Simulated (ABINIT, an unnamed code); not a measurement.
# Do two plane-wave codes agree on Ga2O3 (C2/m)?, part 2 of 3

At matched settings, how closely do two programs agree for Ga2O3 (C2/m)?

ABINIT 10.8.3 and the unnamed code; PBE and many-body steps on it, plane waves. Known limits of the many-body steps: not at the basis limit; no spin-orbit coupling; coarse k mesh.

So far. Step 3 (Screening, 4×4×2 mesh, 116 bands, screening to 98 eV): Local fields lower ε∞ by 4 %. On a Γ-centred mesh this coarse the value itself is usually too large, while a short band sum pulls it down. Step 4 (ABINIT, norm-conserving, Godby-Needs plasmon pole): The gap on the mesh goes from 2.46 eV to 4.11 eV, a correction of +1.64 eV.

## (6) ABINIT, norm-conserving, contour deformation

This step: G0W0 on PBE, plane waves, norm-conserving pseudopotentials.

run.abi reads:

```
acell 3*1.0 Angstrom
rprim 
  6.107000000000 -1.518550000000 0.000000000000
  6.107000000000 1.518550000000 0.000000000000
  -1.385988895900 0.000000000000 5.630008738000
ntypat 2
znucl 31 8
natom 10
typat 1 1 1 1 2 2 2 2 2 2
xred 
  0.090500000000 0.090500000000 0.794600000000
  0.909500000000 0.909500000000 0.205400000000
  0.658660000000 0.658660000000 0.314020000000
  0.341340000000 0.341340000000 0.685980000000
  0.164500000000 0.164500000000 0.109800000000
  0.835500000000 0.835500000000 0.890200000000
  0.173300000000 0.173300000000 0.563200000000
  0.826700000000 0.826700000000 0.436800000000
  0.495900000000 0.495900000000 0.256600000000
  0.504100000000 0.504100000000 0.743400000000
pp_dirpath "pseudos"
pseudos "Ga.upf, O.upf"
ecut 45
ngkpt 4 4 2
nshiftk 1
shiftk 0 0 0
kptopt 1
chksymbreak 0
istwfk *1
occopt 1
irdwfk 1
optdriver 4
nband 116
gwcalctyp 2
ecutsigx 45
symsigma 1
nkptgw 2
kptgw 
  0.5000000000 0.5000000000 0.5000000000
  0.0000000000 0.0000000000 0.0000000000
bdgw 
  59 62
  59 62
ecuteps 3.6
irdscr 1
indata_prefix "in"
outdata_prefix "out"
tmpdata_prefix "tmp"
```

Launch:

```bash
OMP_NUM_THREADS=1 mpirun -n 4 abinit run.abi > log
```

Numbers of over 12 decimals in the logs are rounded to 6 here.

Log:

```text
.Version 10.8.3 of ABINIT. v10.8.2 released Aug 2026.

 Symmetries : space group C2/m (# 12); Bravais mC (1-face-center monocl.)
[... echo of the input left out ...]
== DATASET  1 ==================================================================
-   mpi_nproc: 4, omp_nthreads: 1 (-1 if OMP is not activated)

--- !DatasetInfo
iteration_state: {dtset: 1, }
dimensions: {natom: 10, nkpt: 14, mband: 116, nsppol: 1, nspinor: 1, nspden: 1, mpw: 10196, }
cutoff_energies: {ecut:  45.0, pawecutdg:  -1.0, }
electrons: {nelect:   1.20000000E+02, charge:   0.00000000E+00, occopt:   1.00000000E+00, tsmear:   1.00000000E-02, }

 SIGMA: Calculation of the GW corrections

 Based on a program developped by R.W. Godby, V. Olevano, G. Onida, and L. Reining.
 Incorporated in ABINIT by V. Olevano, G.-M. Rignanese, and M. Torrent.
.Using double precision arithmetic ; gwpc =  8

[... cell and pseudopotentials left out ...]
--------------------------------------------------------------------------------

 ==== K-mesh for the wavefunctions ====
 Number of points in the irreducible wedge :    14
[... list of points left out ...]
 Together with  4 symmetry operations and time-reversal symmetry
 yields    32 points in the full Brillouin Zone.

 ==== Q-mesh for screening function ====
 Number of points in the irreducible wedge :    14
[... list of points left out ...]
 Together with  4 symmetry operations and time-reversal symmetry
 yields    32 points in the full Brillouin Zone.

 vcoul_init : cutoff-mode = AUXILIARY_FUNCTION
 q-points for optical limit:   1
     1)      0.000010    0.000020    0.000030
 setmesh: FFT mesh size selected  =    72x   72x   72
          total number of points  =       373248

 Number of electrons calculated from density =  120.0000; Expected =  120.0000
[...]
number of omega for Sigma on real axis              0
 max omega for Sigma on real axis  [eV]           0.00
 zcut for avoiding poles [eV]                     0.10

 EPSILON^-1 parameters (SCR file):
 dimension of the eps^-1 matrix on file            229
 dimension of the eps^-1 matrix used               229
 number of plane-waves for wavefunctions         10161
 number of bands                                   116
 number of q-points in IBZ                          14
 number of frequencies                              24
 number of real frequencies                         16
 number of imag frequencies                          8

 matrix elements of self-energy operator (all in [eV])

 Perturbative Calculation

--- !SelfEnergy_ee
iteration_state: {dtset: 1, }
kpoint     : [   0.500,    0.500,    0.500, ]
spin       : 1
KS_gap     :    5.235
QP_gap     :    7.364
Delta_QP_KS:    2.129
data: !SigmaeeData |
     Band     E0 <VxcDFT>   SigX SigC(E0)      Z dSigC/dE  Sig(E)    E-E0       E
       59   4.569 -20.571 -26.474   5.276   0.762  -0.311 -21.049  -0.478   4.091
       59   0.000   0.000   0.000  -0.000   0.000   0.000  -0.000  -0.000  -0.000
       60   5.156 -20.427 -26.459   5.441   0.760  -0.316 -20.875  -0.448   4.707
[...]
--- !SelfEnergy_ee
iteration_state: {dtset: 1, }
kpoint     : [   0.000,    0.000,    0.000, ]
spin       : 1
KS_gap     :    2.480
QP_gap     :    4.125
Delta_QP_KS:    1.645
data: !SigmaeeData |
     Band     E0 <VxcDFT>   SigX SigC(E0)      Z dSigC/dE  Sig(E)    E-E0       E
[...]
62  10.904 -15.896 -10.511  -3.240   0.810  -0.235 -14.159   1.737  12.641
       62   0.000   0.000   0.000  -0.000   0.000   0.000  -0.000  -0.000  -0.000

== END DATASET(S) ==============================================================
================================================================================

 -outvars: echo values of variables after computation  --------
           etotal      0.0000000000E+00
            nband         116
             nkpt          14
          spgroup          12
 [... the other variables as echoed above ...]

 Calculation completed.
```

This step gave:

```yaml
g0w0_gap_on_the_points_computed: 4.089 eV
starting_gap_on_the_mesh: 2.462 eV
k_of_the_valence_top: 0.5, 0.5, 0.5
k_of_the_conduction_bottom: 0, 0, 0
z_at_the_valence_top: 0.76
z_at_the_conduction_bottom: 0.827
least_direct_g0w0_gap_on_the_computed_points: 4.125 eV
```

Against G0W0 in ABINIT (4×4×2 mesh, 116 bands, screening to 98 eV, Godby-Needs plasmon pole), the gap moves by −0.018 eV.

## (7) the unnamed code, norm-conserving, Godby-Needs plasmon pole

This step: unnamed code; G0W0 on PBE, plane waves, norm-conserving pseudopotentials.

G0W0 replaces the xc potential by the self-energy, built once from these orbitals. Only a window of levels is corrected, while the sums run over the empty bands that the input names.

input.yaml reads:

```yaml
crystal:
  lattice:
    - [6.107, -1.51855, 0.0]
    - [6.107, 1.51855, 0.0]
    - [-1.3859888959, 0.0, 5.630008738]
  atoms:
    - { symbol: Ga, position: [0.0905, 0.0905, 0.7946] }
    - { symbol: Ga, position: [0.9095, 0.9095, 0.2054] }
    - { symbol: Ga, position: [0.65866, 0.65866, 0.31402] }
    - { symbol: Ga, position: [0.34134, 0.34134, 0.68598] }
    - { symbol: O, position: [0.1645, 0.1645, 0.1098] }
    - { symbol: O, position: [0.8355, 0.8355, 0.8902] }
    - { symbol: O, position: [0.1733, 0.1733, 0.5632] }
    - { symbol: O, position: [0.8267, 0.8267, 0.4368] }
    - { symbol: O, position: [0.4959, 0.4959, 0.2566] }
    - { symbol: O, position: [0.5041, 0.5041, 0.7434] }
kpoints:
  mp_grid: { grid: [4, 4, 2] }
hamiltonian:
  xc: pbe
  pseudopotentials: { kind: nc, accuracy: stringent }
scf:
  occupations: { method: fixed }
gw:
  n_empty_bands: 56
  ecut_chi: 97.96
  qp_bands: [v2, c2]
  qp_kpoints: [[0.5, 0.5, 0.5], [0.0, 0.0, 0.0]]
  screening: { model: godby_needs }
  pair_densities: pseudo
  plasmon_pole_fit_frequency: 39.8061
basis:
  ecutwfc: 1224.51
```

Launch:

```bash
dft run input.yaml --threads 4 --pin off --max-ram 14745MiB --backend cpu --events-out ev --progress --plain --runs-dir out
```

Log:

```text
Warning: basis.ecutwfc = 1224.51 eV is below the records' recommended 1551.049016 eV, and the density's cutoff is lower with it unless basis.ecutrho_ratio is high enough to keep the records' density cutoff: compare with a run at a higher cutoff
Warning: basis.ecutrho_ratio 4 (ecutrho = 4898.04 eV, dense FFT grid 72×72×72): the grid does not resolve the core-correction charge of Ga (measure 0.10 e/Å^2.5); warned from 0.08. The energy and each atom's force then go with where the atoms sit on the grid: [figures from the program's tests cut] If this deck is also warned that a cutoff or its ratio is below what is recommended, mend that before anything below. First try basis.xc_grid, which is 1 on this run (the dense grid itself), where it is not refused (2, then 3). Above 1 the core-correction charge is laid on the exchange–correlation grid, and this warning is never given, whether or not the level is enough: [rest of the remark cut]
Engine: dft, aarch64-unknown-linux-gnu
Pseudopotentials: kind: nc
Pseudopotential: Ga, nc, valence charge 21, recommended cutoff 1551.049016 eV (normal), Ga.nc.paw (PseudoDojo's, or run here from an input of PseudoDojo's; its table is named by hamiltonian.pseudopotentials.accuracy)
Pseudopotential: O, nc, valence charge 6, recommended cutoff 1251.723767 eV (normal), O.nc.paw (PseudoDojo's, or run here from an input of PseudoDojo's; its table is named by hamiltonian.pseudopotentials.accuracy)
Functional definition: PBE
  parameter kappa = 0.804
  parameter beta = 0.066725
  exchange = pbe_x(kappa = kappa, mu = beta*pi^2/3)
  correlation = pbe_c(beta = beta)
Crystal: 10 atoms, lattice volume = 104.423 Å³
Basis set: ecut = 1224.51 eV, 10161 PW (Γ)
Bands: 72, of which v1, the nominal top of the filled ones, is band 60 counted from 1 (59 counted from 0)
Symmetry: 4 space group operations
Space group: C2/m (ITA 12), of the structure as read, at distance tolerance 4.7e-5 Å
k-points: 14 of 32
Non-local potential: Ga, projectors of the file, l = 0: 2, l = 1: 2, l = 2: 2
Non-local potential: O, projectors of the file, l = 0: 2, l = 1: 2, l = 2: 1
Initial density: superposition of atomic densities (chi_scale 0.1, normalization cell, long waves kept (reshape's long-wave potential 0.04 eV rms))
Initial wavefunctions: pseudopotential atomic-orbital guess
Functional: x = pbe(κ = 0.804, μ = 0.219515), c = pbe(β = 0.066725)
SCF iter   1: F=—  HF=-29742.841819 eV  |F-HF|=—  |Δ(HF+E_count)|=         —  Δρ=1.35e-1  dr2=7.93e0  ethr=3.10e-3  ⟨swp⟩=5.1  Hψ=3193  notcnv=0  defer=140
preconditioner: auto → Resta (q_TF=auto, 2.792 Å⁻¹)  ε∞=4.0  [insulator: Δε(μ)=2.426 eV  Ē_g=19.673 eV  n_scr=42 (ndim 8)  ℏωp=34.1 eV  f_vac=0.002  ε∞_Penn≈4.0]
SCF iter   2: F=—  HF=-29740.148520 eV  |F-HF|=—  |Δ(HF+E_count)|=    2.69e0  Δρ=5.01e-2  dr2=1.27e0  ethr=3.10e-3  ⟨swp⟩=3.0  Hψ=2520  notcnv=0  defer=140
SCF iter   3: F=—  HF=-29739.814424 eV  |F-HF|=—  |Δ(HF+E_count)|=   3.34e-1  Δρ=1.45e-2  dr2=1.38e-1  ethr=1.06e-3  ⟨swp⟩=2.4  Hψ=1523  notcnv=0  defer=140
SCF iter   4: F=—  HF=-29739.820903 eV  |F-HF|=—  |Δ(HF+E_count)|=   6.48e-3  Δρ=5.60e-3  dr2=2.52e-2  ethr=1.15e-4  ⟨swp⟩=2.0  Hψ=1561  notcnv=0  defer=140
SCF iter   5: F=—  HF=-29739.819033 eV  |F-HF|=—  |Δ(HF+E_count)|=   1.87e-3  Δρ=1.85e-3  dr2=1.67e-3  ethr=2.10e-5  ⟨swp⟩=2.1  Hψ=1615  notcnv=0  defer=140
SCF iter   6: F=—  HF=-29739.820870 eV  |F-HF|=—  |Δ(HF+E_count)|=   1.84e-3  Δρ=4.66e-4  dr2=1.36e-4  ethr=1.40e-6  ⟨swp⟩=2.0  Hψ=1674  notcnv=0  defer=140
SCF iter   7: F=—  HF=-29739.820952 eV  |F-HF|=—  |Δ(HF+E_count)|=   8.14e-5  Δρ=1.67e-4  dr2=1.96e-5  ethr=1.13e-7  ⟨swp⟩=2.0  Hψ=1538  notcnv=0  defer=117
SCF iter   8: F=—  HF=-29739.820966 eV  |F-HF|=—  |Δ(HF+E_count)|=   1.46e-5  Δρ=4.05e-5  dr2=9.98e-7  ethr=1.63e-8  ⟨swp⟩=2.0  Hψ=1561  notcnv=0  defer=83
SCF iter   9: F=—  HF=-29739.820967 eV  |F-HF|=—  |Δ(HF+E_count)|=   1.00e-6  Δρ=2.62e-5  dr2=5.23e-7  ethr=8.32e-10  ⟨swp⟩=2.0  Hψ=1545  notcnv=0  defer=83
SCF iter  10: F=-29739.820967 eV  HF=-29739.820967 eV  |F-HF|=2.39e-8  |Δ(HF+E_count)|=   5.15e-8  Δρ=5.78e-6  dr2=1.75e-8  ethr=8.33e-11  ⟨swp⟩=9.0  Hψ=4359  notcnv=0
SCF 1 converged in 10 iterations: F = -29739.820967 eV  dr2 = 1.75e-8
NSCF: frozen V_eff on 14 k-points
G₀W₀ screening: q 1/14
[... further progress lines ...]
NSCF: frozen V_eff on 1 k-points
NSCF: frozen V_eff on 1 k-points
[...]
SCF converged after 10 iterations
Free energy (F): -29739.820967 eV
Harris-Foulkes:  -29739.820967 eV  (|F-HF|=2.39e-8)
Internal energy: -29739.820967 eV  (E = F + TS)
E sigma→0 (E₀):  -29739.820967 eV
Fermi energy:    9.967683 eV
--- Per-component energies (eV) ---
  E_band       = -2970.167789
  E_kinetic    = 15003.295868
  E_local      = -30278.618234  (includes V_loc(G=0)·N_el)
  E_nonlocal   = -6923.195999
  E_hartree    = 11578.241425
  E_xc         = -3514.130088
  E_vxc        = -3928.131875  (∫ρ·V_xc dr)
  E_ewald      = -15605.413939
  E_smearing   = -0.000000  (= −TS)
  E_closure    = 0.000000  (closes the sum)
  Σ components = -29739.820967   (vs F -29739.820967, Δ=0.00e0)
--- Band table (eV; the first three rows and the last of 14) ---
  k-point 0: bands = [... 56 lower, 9.3130, 9.4988, 9.6880, 9.9487, 12.4258, 15.7113, 16.7481, 16.7794, ... 8 higher]
  k-point 1: bands = [... 56 lower, 9.3249, 9.3427, 9.4670, 9.6730, 14.7881, 14.9108, 16.7396, 17.2365, ... 8 higher]
  k-point 2: bands = [... 56 lower, 8.9248, 9.2391, 9.4511, 9.9227, 14.7482, 16.3118, 16.9758, 18.0187, ... 8 higher]
  k-point 13: bands = [... 56 lower, 9.3333, 9.3618, 9.3796, 9.9677, 15.1998, 15.3301, 16.2681, 16.5587, ... 8 higher]
--- G₀W₀: ω_p = 39.8061 eV, 32 q-points, 56 empty bands' worth ---
  eigenvalues of the whole cell's RPA ε∞ on this k-mesh (on a slab, of 1 + 4πα/V) = 3.8826, 4.0798, 4.3065; static W/v taken at q = 0 is 0.236403
  GN-PPA: 339066/1704171 pairs with Re ω̃² < 0 across q-mesh
    ik  band        ε_KS         Σx   Σc(E_QP)       V_xc       Z   E_QP_lin       E_QP  E_QP is
     0    59      9.6880   -26.1367     5.1885   -20.6159  0.7938     9.3551     9.3556  root
     0    60      9.9487   -26.7699     5.4444   -20.9732  0.7944     9.5958     9.5965  root
     0    61     12.4258   -10.9106    -2.9416   -15.1088  0.8457    13.6874    13.6824  root
     0    62     15.7113   -10.5227    -3.5366   -15.8984  0.8373    17.5662    17.5503  root
    13    59      9.3796   -26.2731     5.3151   -20.5677  0.7950     8.9884     8.9893  root
    13    60      9.9677   -26.2534     5.4794   -20.4236  0.7922     9.6166     9.6173  root
    13    61     15.1998   -11.9175    -3.1634   -16.8678  0.8344    16.9994    16.9866  root
    13    62     15.3301   -11.2323    -3.2789   -16.2574  0.8336    17.0915    17.0762  root
```

The job ended after 81 s (4 threads; peak memory 1.1 GiB; 5.3 min of CPU time).

Numbers from this step:

| Quantity | Value |
| --- | --- |
| G0W0 gap on the points computed | 4.065 eV |
| starting gap on the mesh | 2.458 eV |
| Z at the valence top | 0.7922 |
| Z at the conduction bottom | 0.8457 |
| k of the valence top | -0.5, -0.5, -0.5 |
| k of the conduction bottom | 0, 0, 0 |
| gap by the linearised equation | 4.071 eV |

Against G0W0 in ABINIT (4×4×2 mesh, 116 bands, screening to 98 eV, Godby-Needs plasmon pole), the gap moves by −0.042 eV.

(Part 2 of 3 ends here.)

[Paths, hosts, dates, memory and timing lines, banners, echoed tables and standing remarks are left out of the program output.]

[Logs are printed without paths, hosts, clocks, repeated set-up lines and the standing remarks that a program may print on its own settings, such as how far it seeks lower states.]

[Runs of the session that timed out or met a known fault of the program may be left out.]

[Hosts, paths, dates, database ids (printed as entryN), source tags and the programs' standing remarks are cut or masked in the printed files.]

[G0W0 gaps are taken among the corrected bands and points alone; a level outside them can change the order at an edge.]

[Where the unnamed code stands beside ABINIT at settings called matched, ABINIT's density can come from a denser mesh and the files from another edition; pairs whose starting gaps differed by over 0.03 eV were left out, so agreement reads better than it is.]
